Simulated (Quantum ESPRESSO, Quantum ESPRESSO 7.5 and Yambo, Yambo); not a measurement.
# Excitons of SnS2 (P-3m1) on ever denser meshes

Wanted: excitons and ε₂ of SnS2 (P-3m1), with cost.

Program: Quantum ESPRESSO 7.5 and Yambo 5.3.0. Level of theory: PBE and many-body steps on it, plane waves. Results are calculated unless marked as measured.

This is a report of a sequence of runs, with most program output left out.

## 1. The structure

It takes space group P-3m1 (No. 164, trigonal). The conventional cell has a = 3.646 Å, b = 3.646 Å, c = 5.893 Å, α = 90.00°, β = 90.00°, γ = 120.00°. Sn has 6 S at 2.58 Å nearest. S has 3 Sn at 2.58 Å nearest. Farther neighbours and most contacts between anions are not listed.

Geometry: measured lattice (from a paper); atoms relaxed with PBE; the structure entry is the Materials Project's. The runs that relaxed it are not among those shown.

## 2. Empty states on the mesh, 3×3×2 mesh, 117 bands

This step: Quantum ESPRESSO 7.5; DFT, PBE, plane waves, norm-conserving pseudopotentials.

The sums over transitions need many empty states on a uniform mesh; this step solves for them.

pw.in

```
&control
  calculation = 'nscf'
  prefix = 'x'
  outdir = 'o'
  pseudo_dir = 'pseudo'
/
&system
  ibrav = 0
  nat = 3
  ntyp = 2
  ecutwfc = 84.0
  nbnd = 117
  force_symmorphic = .true.
/
&electrons
  conv_thr = 1e-9
  electron_maxstep = 80
  diago_full_acc = .true.
  diago_thr_init = 5e-6
/
ATOMIC_SPECIES
  Sn 118.71 Sn.upf
  S 32.06 S.upf
CELL_PARAMETERS angstrom
  3.6455998776 0.0000000284 0.0000000000
  -1.8227999634 3.1571820918 0.0000000000
  0.0000000000 0.0000000000 5.8934000000
ATOMIC_POSITIONS crystal
  Sn 0.0000000000 0.0000000000 0.0000000000
  S 0.3333333333 0.6666666667 0.2527495428
  S 0.6666666667 0.3333333333 0.7472504572
K_POINTS automatic
  3 3 2 0 0 0
```

Started as:

```sh
> OMP_NUM_THREADS=1 mpirun -n 8 pw.x -nk 4 -in pw.in > pw.out
```

The job ended after 7.6 s (8 MPI ranks of Arm Neoverse V2, shared host; peak memory 0.63 GiB; 59 s of CPU time).

This step gave:

```yaml
gap: 1.870 eV
k_of_the_valence_top: 0, 0, 0
k_of_the_conduction_bottom: 0, 0.3333, -0.5
least_direct_gap: 1.920 eV
k_points_computed: 6
lowest_point_of_the_top_converged_band_above_the_valence_top: 65.6509 eV
```

On this mesh the gap is 1.870 eV.

The density comes from a self-consistent run that is not shown.

## 3. Conversion and set-up

This step: Yambo 5.3.0; conversion and set-up on PBE, plane waves, norm-conserving pseudopotentials.

The states are converted to the many-body program's format and the q mesh is built.

Started as:

```sh
> (cd o/x.save; p2y > p2y.log; mv SAVE ../..); yambo > setup.log
```

## 4. Screening and self-energy, 3×3×2 mesh, 117 bands, screening to 129.3 eV

G0W0 replaces the xc potential by the self-energy, built once from these orbitals. Only a window of levels is corrected, while the sums run over the empty bands that the input names.

This step: G0W0 on PBE, plane waves, norm-conserving pseudopotentials.

gw1.in

```
HF_and_locXC
gw0
dyson
ppa
em1d
rim_cut
RandQpts= 1000000
RandGvec= 1 RL
EXXRLvcs= 84 Ry
VXCRLvcs= 336 Ry
Chimod= "HARTREE"
% BndsRnXp
 1 | 117 |
%
NGsBlkXp= 9.5 Ry
% LongDrXp
 1 | 1 | 1 |
%
% GbndRnge
 1 | 117 |
%
DysSolver= "n"
ExtendOut
PPAPntXp= 27.21138 eV
% QPkrange
 1 | 1 | 16 | 19 |
 4 | 4 | 16 | 19 |
%
```

Started as:

```sh
> OMP_NUM_THREADS=1 mpirun -n 8 yambo -F gw1.in -J gw1 -C gw1 > gw1.log
```

This step gave:

| Property | Result |
| --- | --- |
| G0W0 gap on the points computed | 2.761 eV |
| starting gap on the mesh | 1.870 eV |
| k of the valence top | 0, 0, 0 |
| k of the conduction bottom | 0, 0.3333, -0.5 |
| least direct G0W0 gap on the computed points | 2.831 eV |

The gap on the mesh goes from 1.87 eV to 2.76 eV, a correction of +0.89 eV.

The gap opens by 0.890 eV; the next steps shift the empty bands rigidly by 0.911 eV, the correction at the start's least direct gap. The exciton steps add spin-orbit coupling, which this shift does not hold.

## 5. Empty states on the mesh, 3×3×2 mesh, 64 bands

This step: Quantum ESPRESSO 7.5; DFT, PBE with spin-orbit coupling, plane waves, norm-conserving pseudopotentials.

Edit pw.in of step 2 so:

```diff
@@ -11,4 +11,6 @@
   ecutwfc = 84.0
-  nbnd = 117
+  nbnd = 64
   force_symmorphic = .true.
+  noncolin = .true.
+  lspinorb = .true.
 /
```

Started as:

```sh
> OMP_NUM_THREADS=1 mpirun -n 8 pw.x -nk 4 -in pw.in > pw.out
```

Wall time 7.7 s (8 MPI ranks); peak memory 0.71 GiB.

This step gave:

```yaml
gap: 1.866 eV
k_of_the_valence_top: 0, 0, 0
k_of_the_conduction_bottom: 0, 0.3333, -0.5
least_direct_gap: 1.918 eV
k_points_computed: 6
lowest_point_of_the_top_converged_band_above_the_valence_top: 14.12 eV
```

On this mesh the gap is 1.866 eV.

The density comes from a self-consistent run that is not shown, made with spin-orbit coupling and fully relativistic files.

## 6. Conversion and set-up

This step: Yambo 5.3.0; conversion and set-up on PBE with spin-orbit coupling, plane waves, norm-conserving pseudopotentials.

Started as:

```sh
> (cd o/x.save; p2y > p2y.log; mv SAVE ../..); yambo > setup.log
```

## 7. Excitons

Light makes an electron and a hole together. The Bethe-Salpeter equation adds their screened attraction and their exchange, in a window of bands around the gap.

This step: Bethe-Salpeter equation on PBE with a scissors shift with spin-orbit coupling, plane waves, norm-conserving pseudopotentials.

bse3.in

```
optics
bss
bse
em1s
dipoles
rim_cut
RandQpts= 1000000
RandGvec= 1 RL
Chimod= "HARTREE"
BSKmod= "SEX"
BSEmod= "resonant"
BSSmod= "d"
BSENGexx= 20 Ry
BSENGBlk= 4 Ry
% BSEQptR
 1 | 1 |
%
% BSEBands
 25 | 36 |
%
% BEnRange
 0 | 5 | eV
%
% BDmRange
 0.1 | 0.1 | eV
%
BEnSteps= 101
% BLongDir
 1 | 0 | 0 |
%
% BndsRnXs
 9 | 64 |
%
NGsBlkXs= 4 Ry
% LongDrXs
 1 | 1 | 1 |
%
% KfnQP_E
 0.911 | 1.0 | 1.0 |
%
WRbsWF
FFTGvecs= 38 Ry
```

Started as:

```sh
> OMP_NUM_THREADS=2 mpirun -n 4 yambo -F bse3.in -J bse3 -C bse3 > bse3.log
```

This step gave:

* transitions in the window: 360
* direct gap of the transition levels: 2.829 eV
* lowest state: 2.486 eV
* first strong exciton (over a fiftieth of the strongest listed): 2.486 eV
* binding of the lowest state below the direct gap: 0.3435 eV
* Coulomb term of one mesh cell: 0.3518 eV

The binding is 0.98 times the screened Coulomb term of one mesh cell (0.35 eV), so it is not shown settled.

The lowest state lies at 2.486 eV, 0.344 eV under the direct gap.

Lines within 3 meV are set at the lowest of them, and the highest group, which the list may cut short, is left out. Exciton lines, with heights relative to the strongest:

```csv
position (eV),lines merged,"strength, relative"
2.486,3,100
2.558,6,0.2
2.598,1,0.0
2.635,3,0.0
2.657,1,0.0
2.708,2,25
2.796,2,0.0
2.811,2,23
2.839,2,0.0
```

The ε₂ has structure finer than the step of the table below, so its rows give means over 0.2 eV, whole bins alone (the curve runs from 0 to 5 eV). Peaks (eV: height): BSE 3.15: 31.8, 4.35: 48.9; no electron-hole interaction 3.35: 25.4, 4.80: 36.2.

Field along x; broadening 0.1 eV; transition window only. Limits: finite bands, cutoff and mesh; coarse k mesh; exciton not shown settled in the k mesh. Table of ε₂ by photon energy; means over each step:

```csv
photon energy (eV),BSE,no electron-hole interaction
0.2,0.103,0.0798
0.4,0.117,0.0890
0.6,0.134,0.100
0.8,0.154,0.113
1.0,0.181,0.130
1.2,0.215,0.150
1.4,0.261,0.176
1.6,0.325,0.210
1.8,0.419,0.257
2.0,0.568,0.323
2.2,0.839,0.422
2.4,1.50,0.586
2.6,2.77,0.910
2.8,8.21,1.72
3.0,22.6,3.48
3.2,26.1,13.7
3.4,8.99,23.7
3.6,6.29,13.6
3.8,6.89,5.06
4.0,9.63,3.60
4.2,23.0,6.87
4.4,38.5,9.37
4.6,10.6,17.6
4.8,6.88,29.9
```

## 8. Empty states on the mesh, 6×6×4 mesh, 64 bands

This step: Quantum ESPRESSO 7.5; DFT, PBE with spin-orbit coupling, plane waves, norm-conserving pseudopotentials.

Edit pw.in of step 5 so:

```diff
@@ -34,2 +34,2 @@
 K_POINTS automatic
-  3 3 2 0 0 0
+  6 6 4 0 0 0
```

Started as:

```sh
> OMP_NUM_THREADS=1 mpirun -n 8 pw.x -nk 4 -in pw.in > pw.out
```

Run time: 24 s. Hardware: 8 MPI ranks; peak memory 0.72 GiB.

This step gave:

* gap: 1.441 eV
* k of the valence top: 0, 0, 0
* k of the conduction bottom: 0, -0.5, 0.25
* least direct gap: 1.889 eV
* k points computed: 24
* lowest point of the top converged band, above the valence top: 14.12 eV

On this mesh the gap is 1.441 eV.

## 9. Conversion and set-up

This step: Yambo 5.3.0; conversion and set-up on PBE with spin-orbit coupling, plane waves, norm-conserving pseudopotentials.

Started as:

```sh
> (cd o/x.save; p2y > p2y.log; mv SAVE ../..); yambo > setup.log
```

## 10. k mesh (6×6×4)

This step: Bethe-Salpeter equation on PBE with a scissors shift with spin-orbit coupling, plane waves, norm-conserving pseudopotentials.

bse5.in, as its differences from bse3.in of step 7:

```diff
@@ -18,3 +18,3 @@
 % BSEBands
- 25 | 36 |
+ 29 | 36 |
 %
```

Started as:

```sh
> OMP_NUM_THREADS=2 mpirun -n 4 yambo -F bse5.in -J bse5 -C bse5 > bse5.log
```

This step gave:

* transitions in the window: 1728
* direct gap of the transition levels: 2.800 eV
* lowest state: 2.430 eV
* first strong exciton (over a fiftieth of the strongest listed): 2.605 eV
* binding of the lowest state below the direct gap: 0.3696 eV
* Coulomb term of one mesh cell: 0.2479 eV

The binding is 1.5 times the screened Coulomb term of one mesh cell (0.25 eV), so it is not shown settled.

The lowest state lies at 2.430 eV, 0.370 eV under the direct gap.

The ε₂ has structure finer than the step of the table below, so its rows give means over 0.2 eV, whole bins alone (the curve runs from 0 to 5 eV). Peaks (eV: height): BSE 4.40: 14.5; no electron-hole interaction 4.70: 10.7.

Field along x; broadening 0.1 eV; transition window only. Limits: finite bands, cutoff and mesh; exciton not shown settled in the k mesh. ε₂ against photon energy; means over each step:

```csv
photon energy (eV),BSE,no electron-hole interaction
0.2,0.0365,0.0298
0.4,0.0410,0.0331
0.6,0.0464,0.0371
0.8,0.0531,0.0418
1.0,0.0616,0.0476
1.2,0.0724,0.0548
1.4,0.0868,0.0641
1.6,0.107,0.0763
1.8,0.137,0.0932
2.0,0.187,0.118
2.2,0.291,0.160
2.4,0.665,0.250
2.6,1.82,0.584
2.8,1.39,1.56
3.0,3.03,1.01
3.2,4.21,1.90
3.4,3.40,3.69
3.6,5.59,3.34
3.8,5.56,4.53
4.0,5.80,4.18
4.2,8.90,4.65
4.4,13.2,4.59
4.6,8.49,8.51
4.8,6.73,9.87
```

The window of bands is narrower than in the first exciton run, so this row is not like for like with it.

## 11. Empty states on the mesh, 9×9×6 mesh, 64 bands

This step: Quantum ESPRESSO 7.5; DFT, PBE with spin-orbit coupling, plane waves, norm-conserving pseudopotentials.

Edit pw.in of step 8 so:

```diff
@@ -34,2 +34,2 @@
 K_POINTS automatic
-  6 6 4 0 0 0
+  9 9 6 0 0 0
```

Started as:

```sh
> OMP_NUM_THREADS=1 mpirun -n 8 pw.x -nk 4 -in pw.in > pw.out
```

Elapsed: 54 s, on 8 MPI ranks; peak memory 0.72 GiB.

This step gave:

```yaml
gap: 1.349 eV
k_of_the_valence_top: 0, 0.1111, 0
k_of_the_conduction_bottom: 0, 0.4444, 0.3333
least_direct_gap: 1.892 eV
k_points_computed: 62
lowest_point_of_the_top_converged_band_above_the_valence_top: 14.11 eV
```

On this mesh the gap is 1.349 eV.

## 12. Conversion and set-up

This step: Yambo 5.3.0; conversion and set-up on PBE with spin-orbit coupling, plane waves, norm-conserving pseudopotentials.

Started as:

```sh
> (cd o/x.save; p2y > p2y.log; mv SAVE ../..); yambo > setup.log
```

## 13. k mesh (9×9×6)

This step: Bethe-Salpeter equation on PBE with a scissors shift with spin-orbit coupling, plane waves, norm-conserving pseudopotentials.

bse7.in, as its differences from bse5.in of step 10:

```diff
@@ -18,3 +18,3 @@
 % BSEBands
- 29 | 36 |
+ 31 | 36 |
 %
```

Started as:

```sh
> OMP_NUM_THREADS=2 mpirun -n 4 yambo -F bse7.in -J bse7 -C bse7 > bse7.log
```

Numbers from this step:

* transitions in the window: 3888
* direct gap of the transition levels: 2.803 eV
* lowest state: 2.495 eV
* first strong exciton (over a fiftieth of the strongest listed): 2.633 eV
* binding of the lowest state below the direct gap: 0.3082 eV
* Coulomb term of one mesh cell: 0.1725 eV

The binding is 1.8 times the screened Coulomb term of one mesh cell (0.17 eV), so it is not shown settled.

The lowest state lies at 2.495 eV, 0.308 eV under the direct gap.

The window of bands is narrower than in the first exciton run, so this row is not like for like with it.

## 14. Empty states on the mesh, 12×12×6 mesh, 64 bands

This step: Quantum ESPRESSO 7.5; DFT, PBE with spin-orbit coupling, plane waves, norm-conserving pseudopotentials.

Edit pw.in of step 11 so:

```diff
@@ -34,2 +34,2 @@
 K_POINTS automatic
-  9 9 6 0 0 0
+  12 12 6 0 0 0
```

Started as:

```sh
> OMP_NUM_THREADS=1 mpirun -n 8 pw.x -nk 4 -in pw.in > pw.out
```

The job ended after 87 s (8 MPI ranks; peak memory 0.72 GiB; 11 min of CPU time).

This step gave:

- gap: 1.362 eV
- k of the valence top: 0.0833, 0.0833, 0
- k of the conduction bottom: 0, 0.4167, 0.3333
- least direct gap: 1.911 eV
- k points computed: 100
- lowest point of the top converged band, above the valence top: 14.10 eV

On this mesh the gap is 1.362 eV.

## 15. Conversion and set-up

This step: Yambo 5.3.0; conversion and set-up on PBE with spin-orbit coupling, plane waves, norm-conserving pseudopotentials.

Started as:

```sh
> (cd o/x.save; p2y > p2y.log; mv SAVE ../..); yambo > setup.log
```

## 16. k mesh (12×12×6)

This step: Bethe-Salpeter equation on PBE with a scissors shift with spin-orbit coupling, plane waves, norm-conserving pseudopotentials.

bse9.in is the same as bse7.in of step 13.

Started as:

```sh
> OMP_NUM_THREADS=2 mpirun -n 4 yambo -F bse9.in -J bse9 -C bse9 > bse9.log
```

This step gave:

```
transitions in the window                                      : 6912
direct gap of the transition levels                            : 2.822 eV
lowest state                                                   : 2.519 eV
first strong exciton (over a fiftieth of the strongest listed) : 2.670 eV
binding of the lowest state below the direct gap               : 0.3032 eV
Coulomb term of one mesh cell                                  : 0.1431 eV
```

The lowest state lies at 2.519 eV, 0.303 eV under the direct gap.

The window of bands is narrower than in the first exciton run, so this row is not like for like with it.

## 17. Spectrum in a wider window

bse10.in

```
optics
bss
bse
em1s
dipoles
rim_cut
RandQpts= 1000000
RandGvec= 1 RL
Chimod= "HARTREE"
BSKmod= "SEX"
BSEmod= "resonant"
BSSmod= "h"
BSENGexx= 20 Ry
BSENGBlk= 4 Ry
% BSEQptR
 1 | 1 |
%
% BSEBands
 31 | 38 |
%
% BEnRange
 0 | 8 | eV
%
% BDmRange
 0.1 | 0.1 | eV
%
BEnSteps= 161
% BLongDir
 1 | 0 | 0 |
%
% BndsRnXs
 9 | 64 |
%
NGsBlkXs= 4 Ry
% LongDrXs
 1 | 1 | 1 |
%
% KfnQP_E
 0.911 | 1.0 | 1.0 |
%
BSHayTrs= -0.02
FFTGvecs= 38 Ry
```

Started as:

```sh
> OMP_NUM_THREADS=2 mpirun -n 4 yambo -F bse10.in -J bse10,bse9_W -C bse10 > bse10.log
```

Numbers from this step:

- transitions in the window: 13824
- direct gap of the transition levels: 2.822 eV

Field along x; broadening 0.1 eV; transition window only. Limits: finite bands, cutoff and mesh; exciton not shown settled in the k mesh. ε₂ against photon energy; read off at these points:

```csv
photon energy (eV),BSE,no electron-hole interaction
0.00,0.0318,0.0262
0.20,0.0351,0.0287
0.40,0.0390,0.0315
0.60,0.0436,0.0349
0.80,0.0493,0.0389
1.00,0.0563,0.0438
1.20,0.0651,0.0498
1.40,0.0765,0.0572
1.60,0.0919,0.0669
1.80,0.114,0.0799
2.00,0.147,0.0982
2.20,0.206,0.126
2.40,0.337,0.176
2.60,0.880,0.297
2.80,1.82,0.848
3.00,2.52,1.41
3.20,3.65,1.83
3.40,4.02,2.86
3.60,4.76,3.36
3.80,3.62,4.63
4.00,3.46,3.96
4.20,3.23,3.61
4.40,3.00,2.97
4.60,3.99,2.93
4.80,3.86,2.48
5.00,5.49,2.23
5.20,6.56,3.43
5.40,13.5,3.58
5.45,14.3,3.89
5.60,9.23,5.21
5.80,8.16,8.47
6.00,6.65,8.19
6.20,4.33,9.52
6.35,2.72,11.8
6.40,2.43,11.2
6.60,1.69,6.60
6.80,1.12,3.91
7.00,0.813,2.57
7.20,0.553,1.72
7.40,0.466,1.13
7.60,0.424,0.922
7.80,0.320,0.720
8.00,0.190,0.650
```

## 18. The runs together

```csv
run,mesh,transitions,broadening (eV),direct gap (eV),lowest state (eV),binding (eV),mesh cell's term (eV),tallest peak (eV),height
excitons,3×3×2,360,0.1,2.829,2.486,0.344,0.352,4.35,48.9
k mesh (6×6×4),6×6×4,1728,0.1,2.800,2.430,0.370,0.248,4.40,14.5
k mesh (9×9×6),9×9×6,3888,0.1,2.803,2.495,0.308,0.172,3.55,4.32
k mesh (12×12×6),12×12×6,6912,0.1,2.822,2.519,0.303,0.143,3.60,4.29
spectrum in a wider window,12×12×6,13824,0.1,2.822,-,-,-,5.45,14.3
```

## 19. Outcome

| Property | Result |
| --- | --- |
| excitons | lowest state 2.486 eV (not settled in the k mesh) |
| k mesh (6×6×4) | lowest state 2.430 eV (not settled in the k mesh) |
| k mesh (9×9×6) | lowest state 2.495 eV (not settled in the k mesh) |
| k mesh (12×12×6) | lowest state 2.519 eV |
| spectrum in a wider window | tallest peak 5.5 eV |

What this shows: On the 3×3×2 mesh the lowest exciton lies at 2.486 eV, 0.344 eV below the direct gap; one cell of the mesh carries a screened Coulomb term of 0.35 eV by a cubic estimate, rough for this lattice, so this binding is not shown settled. Between the two densest meshes the binding falls by 0.17 of the fall in the mesh cell's term (the screened Coulomb energy of a charge repeated on the supercell that the mesh stands for), so it has nearly stopped following the mesh. k mesh (6×6×4), against «excitons (3×3×2)»: the lowest state moves by −0.056 eV (keys changed: BSEBands, the mesh and the band window). k mesh (9×9×6), against «k mesh (6×6×4)»: the lowest state moves by +0.065 eV (keys changed: BSEBands, the mesh and the band window). k mesh (12×12×6), against «k mesh (9×9×6)»: the lowest state moves by +0.024 eV. Spectrum in a wider window, against «k mesh (12×12×6)»: the tallest peak goes from 3.60 eV to 5.45 eV (keys changed: BSEBands, BSSmod, BEnRange, BSHayTrs, BEnSteps and the band window). Lines within a few meV of each other can be one level split by numerical noise, or distinct levels. Screening is static and electronic alone, and only transitions inside the band window count. The 3×3×2 mesh is coarse for this cell, which bears on the long-range parts of exchange and screening.

[Paths, hosts, dates, memory and timing lines, banners, echoed tables and standing remarks are left out of the program output.]

[Logs are printed without paths, hosts, clocks, repeated set-up lines and the standing remarks that a program may print on its own settings, such as how far it seeks lower states.]

[Runs of the session that timed out or met a known fault of the program may be left out.]

[Hosts, paths, dates, database ids (printed as entryN), source tags and the programs' standing remarks are cut or masked in the printed files.]
